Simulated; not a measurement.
# Angle-resolved view of the (001) face of WSi2 (12-atom slab), part 2 of 2

How far below the vacuum do the levels of the (001) face of WSi2 (12-atom slab) lie, and where along the normal do they sit? Spin–orbit coupling is left out of the bands unless a step names it.

DFT, PBE, plane-wave PAW, default files, scalar-relativistic.

So far, work function, upper face (eV): step 2 (relaxing the atoms) 4.49.

## Step 3: Bands by layer (continued)

Table of broadened DOS, unweighted empty DOS by E, zero at the Fermi level; read off at these points:

E (eV), broadened DOS, unweighted empty DOS (states/eV/cell) and a bar:
```
    -0.93       0.00 
    -0.82       0.00 
    -0.62       0.01 
    -0.53       0.04 
    -0.33       0.31 ##
    -0.23       0.68 ###
    -0.03       2.12 ##########
     0.07       3.04 ###############
     0.17       3.87 ###################
     0.38       4.64 #######################
     0.47       4.49 ######################
     0.68       3.64 ##################
     0.78       3.23 ################
     0.97       2.82 ##############
     1.07       2.85 ##############
     1.18       3.03 ###############
     1.38       3.77 ###################
     1.48       4.20 #####################
     1.68       4.90 ########################
     1.77       5.19 #########################
     1.98       5.78 ############################
     2.08       6.11 ##############################
```

Recipe: projected DOS times atomic cross section and asymmetry factor (linear light, 0° from the polarisation), occupied states only, Fermi edge at 300 K, a Lorentzian width of 0.05 eV growing by 0 eV per eV of binding energy, and a resolution of 0.15 eV. Each atom is damped by exp[−depth/(λ cos θ)], θ = 0° from the normal, λ from the universal curve. Curves are cut 10 eV under the photon energy, above any shell that the free atom's threshold puts out of reach, or at the lower edge of the window: 11.2 eV at 21.2 eV, 15.6 eV at 150 eV, 15.6 eV at 1486.7 eV, 15.6 eV at 5950 eV and 15.6 eV at 9251.7 eV. A star in tables and legends marks shells that hold the states left over by the projection (1.7 % of the filled ones), a stand-in for orbitals that the files don't project on. Matrix elements of the solid and inelastic losses aren't modelled, nor non-dipole terms, which matter above 3 keV.

Share of each shell in the spectrum's area (%), by photon energy:

```csv
shell,21.2 eV,150 eV,1486.7 eV,5950 eV,9251.7 eV
Si 3s,2.1,33.5,16.9,16.2,18.3
Si 3p,3.1,49.1,3.8,0.7,0.5
W 6s,0.0,0.9,1.6,4.7,7.7
W 5d,94.2,16.4,77.3,77.5,72.3
```

Cross sections used, in Mb an electron:

```csv
shell,21.2 eV,150 eV,1486.7 eV,5950 eV,9251.7 eV
Si 3s,0.13,0.041,5.3e-4,1.6e-5,4.8e-6
Si 3p,0.15,0.034,8.8e-5,7.5e-7,1.4e-7
W 6s,0.033,0.0060,2.4e-4,2.2e-5,9.4e-6
W 5d,5.5,0.012,0.0015,4.8e-5,1.2e-5
```

Regions along c: top from 19.1 to 26.3 Å, middle from 12.0 to 18.4 Å.

States with weight above 0.08 nearest the zero at M of the zone, within the window kept, -8.0 to 3.0 eV (levels that the program groups as degenerate share a row):

```csv
E (eV),"weight, total","weight, top","weight, middle"
-5.24,2.00,0.54,0.37
-3.88,2.00,0.41,1.04
-3.78,2.00,0.88,0.20
-3.73,2.00,0.91,0.13
-2.69,2.00,0.34,1.30
-2.10,2.00,0.54,0.81
-1.78,2.00,0.77,0.27
-1.67,2.00,0.27,1.37
0.27,2.00,0.57,0.71
2.17,2.00,0.56,0.82
```

States with weight above 0.08 nearest the zero at Γ of the zone, within the window kept, -8.0 to 3.0 eV (levels that the program groups as degenerate share a row):

```csv
E (eV),"weight, total","weight, top","weight, middle"
-1.50,2.00,0.56,0.77
-0.47,2.00,0.51,0.92
0.35,2.00,0.55,0.68
0.72,1.00,0.43,0.05
0.83,1.00,0.31,0.37
0.85,1.00,0.44,0.11
0.85,1.00,0.45,0.06
0.93,1.00,0.19,0.62
1.00,1.00,0.06,0.88
1.33,2.00,0.60,0.68
```

States with weight above 0.08 nearest the zero at X of the zone, within the window kept, -8.0 to 3.0 eV (levels that the program groups as degenerate share a row):

```csv
E (eV),"weight, total","weight, top","weight, middle"
-3.29,2.00,0.40,0.93
-2.56,2.00,0.91,0.15
-2.55,2.00,0.24,1.46
-2.50,2.00,0.09,1.75
-2.00,2.00,0.99,0.01
-0.37,2.00,0.13,1.61
-0.27,2.00,0.92,0.12
-0.11,2.00,0.85,0.23
2.72,2.00,0.39,1.13
2.88,2.00,0.62,0.74
```

The largest force component on a free atom is 0.050 eV/Å, a little over the usual target of 0.03 eV/Å. At the Fermi level the DOS is 4.49 states/eV a cell, and on the broadened curves W 5d holds 63 % of the total there.

## Step 4: Core holes

System of this step: Si2W. The cell holds 48 atoms: 32 Si and 16 W. Cell: a = 6.428 Å, b = 6.428 Å, c = 30.333 Å, α = 90.0°, β = 90.0°, γ = 90.0°. It derives from Si2W. How the cell was made: stoichiometric; both faces alike. Regions: L1, 4 atoms (4 Si); L2, 4 atoms (4 W); L3, 4 atoms (4 Si); mid, 8 atoms (8 Si); rest, 28 atoms (16 Si and 12 W). Vacuum lies along c.

XPS shifts tell sites apart. Each chosen atom gets a core hole in a self-consistent pass of its own, in a cell repeated 2×2×1 to part the hole from its images.

input.yaml reads:

```yaml
crystal:
  lattice:
    - [6.4276, 0.0, 0.0]
    - [0.0, 6.4276, 0.0]
    - [0.0, 0.0, 30.33341494]
  atoms:
    - { symbol: Si_h, position: [0.25, 0.25, 0.7358604125] }
    - { symbol: Si, position: [0.25, 0.75, 0.7358604125] }
    - { symbol: Si, position: [0.75, 0.25, 0.7358604125] }
    - { symbol: Si, position: [0.75, 0.75, 0.7358604125] }
    - { symbol: W_h, position: [0.5, 0.5, 0.6934618814] }
    - { symbol: W, position: [0.5, 1.0, 0.6934618814] }
    - { symbol: W, position: [1.0, 0.5, 0.6934618814] }
    - { symbol: W, position: [1.0, 1.0, 0.6934618814] }
    - { symbol: Si_h, position: [0.25, 0.25, 0.6514808769] }
    - { symbol: Si, position: [0.25, 0.75, 0.6514808769] }
    - { symbol: Si, position: [0.75, 0.25, 0.6514808769] }
    - { symbol: Si, position: [0.75, 0.75, 0.6514808769] }
    - { symbol: Si, position: [0.5, 0.5, 0.6083963858] }
    - { symbol: Si, position: [0.5, 1.0, 0.6083963858] }
    - { symbol: Si, position: [1.0, 0.5, 0.6083963858] }
    - { symbol: Si, position: [1.0, 1.0, 0.6083963858] }
    - { symbol: W, position: [0.25, 0.25, 0.564531969] }
    - { symbol: W, position: [0.25, 0.75, 0.564531969] }
    - { symbol: W, position: [0.75, 0.25, 0.564531969] }
    - { symbol: W, position: [0.75, 0.75, 0.564531969] }
    - { symbol: Si_h, position: [0.5, 0.5, 0.521863431] }
    - { symbol: Si, position: [0.5, 1.0, 0.521863431] }
    - { symbol: Si, position: [1.0, 0.5, 0.521863431] }
    - { symbol: Si, position: [1.0, 1.0, 0.521863431] }
    - { symbol: Si, position: [0.25, 0.25, 0.478136569] }
    - { symbol: Si, position: [0.25, 0.75, 0.478136569] }
    - { symbol: Si, position: [0.75, 0.25, 0.478136569] }
    - { symbol: Si, position: [0.75, 0.75, 0.478136569] }
    - { symbol: W, position: [0.5, 0.5, 0.435468031] }
    - { symbol: W, position: [0.5, 1.0, 0.435468031] }
    - { symbol: W, position: [1.0, 0.5, 0.435468031] }
    - { symbol: W, position: [1.0, 1.0, 0.435468031] }
    - { symbol: Si, position: [0.25, 0.25, 0.3916036142] }
    - { symbol: Si, position: [0.25, 0.75, 0.3916036142] }
    - { symbol: Si, position: [0.75, 0.25, 0.3916036142] }
    - { symbol: Si, position: [0.75, 0.75, 0.3916036142] }
    - { symbol: Si, position: [0.5, 0.5, 0.3485191231] }
    - { symbol: Si, position: [0.5, 1.0, 0.3485191231] }
    - { symbol: Si, position: [1.0, 0.5, 0.3485191231] }
    - { symbol: Si, position: [1.0, 1.0, 0.3485191231] }
    - { symbol: W, position: [0.25, 0.25, 0.3065381186] }
    - { symbol: W, position: [0.25, 0.75, 0.3065381186] }
    - { symbol: W, position: [0.75, 0.25, 0.3065381186] }
    - { symbol: W, position: [0.75, 0.75, 0.3065381186] }
    - { symbol: Si, position: [0.5, 0.5, 0.2641395875] }
    - { symbol: Si, position: [0.5, 1.0, 0.2641395875] }
    - { symbol: Si, position: [1.0, 0.5, 0.2641395875] }
    - { symbol: Si, position: [1.0, 1.0, 0.2641395875] }
kpoints:
  mp_grid: { grid: [6, 6, 1] }
scf:
  occupations: { method: fermi_dirac, width: 0.05 }
  n_extra_bands: 11
hamiltonian:
  xc: pbe
  pseudopotentials: { kind: paw }
output:
  forces: true
  write_potential: true
  volumetric_format: []
  core_levels:
    shells: { W_h: "4f", Si_h: "2p" }
    counted_from: fermi_level
    add_spin: always
```

Started as:

```
dft run input.yaml --threads 4 --pin off --max-ram 14336MiB --backend cpu --events-out ev --progress --plain --runs-dir out
```

Elapsed: 72 min, on 4 threads of AMD EPYC (Zen 3), shared host; peak memory 7.3 GiB.

This step gave:

```yaml
free_energy: -186506.4091 eV
energy_at_zero_smearing: -186506.3378 eV
smearing_term_ts: 0.1427 eV
symmetry_operations: 2
```

Each level is the free energy with the hole less that without it. The electron goes to the Fermi level, so the difference is a binding energy from E_F. The hole's nearest image is 6.4 Å away.

```csv
atom,region,shell,level (eV),shift (eV),j lines (eV),doubts
Si1,layer 1,2p,98.94,-0.70,99.35 / 98.73,-
W5,layer 2,4f,31.94,-,33.16 / 31.03,dataset error 0.07 eV
Si9,layer 3,2p,99.59,-0.04,100.00 / 99.39,-
Si21,middle,2p,99.64,+0.00,100.05 / 99.44,-
```

Levels of p, d and f shells are means over their two j lines, weighted by degeneracy; the splitting comes from the atom's own solve. Shifts count from the last listed atom of each element.

The Si 2p lines of the listed atoms alone (other atoms of the cell aren't counted), as Gaussians 0.8 eV wide, no depth weighting. The intensity by Si 2p level; read off at these points:

Si 2p level (eV), intensity (%) and a bar:
```
    97.30          0 
    97.40          0 
    97.50          0 
    97.60          0 
    97.70          0 
    97.80          1 
    97.90          2 #
    98.00          3 #
    98.10          6 ##
    98.20         10 ###
    98.30         16 #####
    98.40         23 #######
    98.50         31 #########
    98.60         38 ############
    98.70         46 ##############
    98.80         54 ################
    98.90         62 ###################
    99.00         71 #####################
    99.10         81 ########################
    99.20         90 ###########################
    99.30         97 #############################
    99.40        100 ##############################
    99.42        100 ##############################
    99.50         98 #############################
    99.60         92 ############################
    99.70         83 #########################
    99.80         73 ######################
    99.90         63 ###################
   100.00         54 ################
   100.10         45 ##############
   100.20         37 ###########
   100.30         28 ########
   100.40         20 ######
   100.50         14 ####
   100.60          9 ###
   100.70          5 ##
   100.80          3 #
   100.90          1 
   101.00          1 
   101.10          0 
   101.20          0 
   101.30          0 
   101.40          0 
   101.50          0
```

## Step 5: What came out

| Quantity | Value |
| --- | --- |
| work function | 4.51 eV |
| states held at the top | 0.72 eV at Γ (43 % on each face); 0.85 eV at Γ (45 % on each face); -2.00 eV at X (49 % on each face) |
| Si core shifts among the listed atoms, from the last listed one | -0.70 to +0.00 eV |

**Reading.** The Fermi level of the (001) face of WSi2 (12-atom slab) lies 4.51 eV below the vacuum. 3 levels of weight over 0.3 between −3.0 and 3.0 eV at the labelled points keep to the outer layers (over 36 % in the top region, under 6 % in the middle), as surface states do; of these the nearest to the zero is at 0.72 eV (Γ), an empty state that only inverse or two-photon photoemission would see. Core shifts: Si -0.70 to +0.00 eV. Among the sites run, the most bound Si 2p level is that of Si21 (middle), bonded to 5 Si and 5 W; the least bound, 0.70 eV shallower, that of Si1 (layer 1), bonded to 4 W and 1 Si. At 21.2 eV the valence spectrum has its highest listed peaks within 10.8 eV at 0.3 eV (W 5d), 2.2 eV (W 5d), 3.2 eV (W 5d) and 4.4 eV (W 5d). At 1486.7 eV the valence spectrum has its highest listed peaks within 13 eV at 0.3 eV (W 5d), 2.2 eV (W 5d), 3.2 eV (W 5d) and 4.5 eV (W 5d). The shell named is the one with most of the intensity, cross sections included, not always the one with most states there. Spin–orbit coupling is left out, which matters for the heavy atoms here.

[Logs are printed without paths, hosts, clocks, repeated set-up lines and the standing remarks that a program may print on its own settings, such as how far it seeks lower states.]

[Hosts, paths, dates, database ids (printed as entryN), source tags and the programs' standing remarks are cut or masked in the printed files.]

[Maps of the electrostatic potential energy from the program leave out the sawtooth potential of an applied field or a dipole correction, so their vacuum need not be flat; work functions include it.]
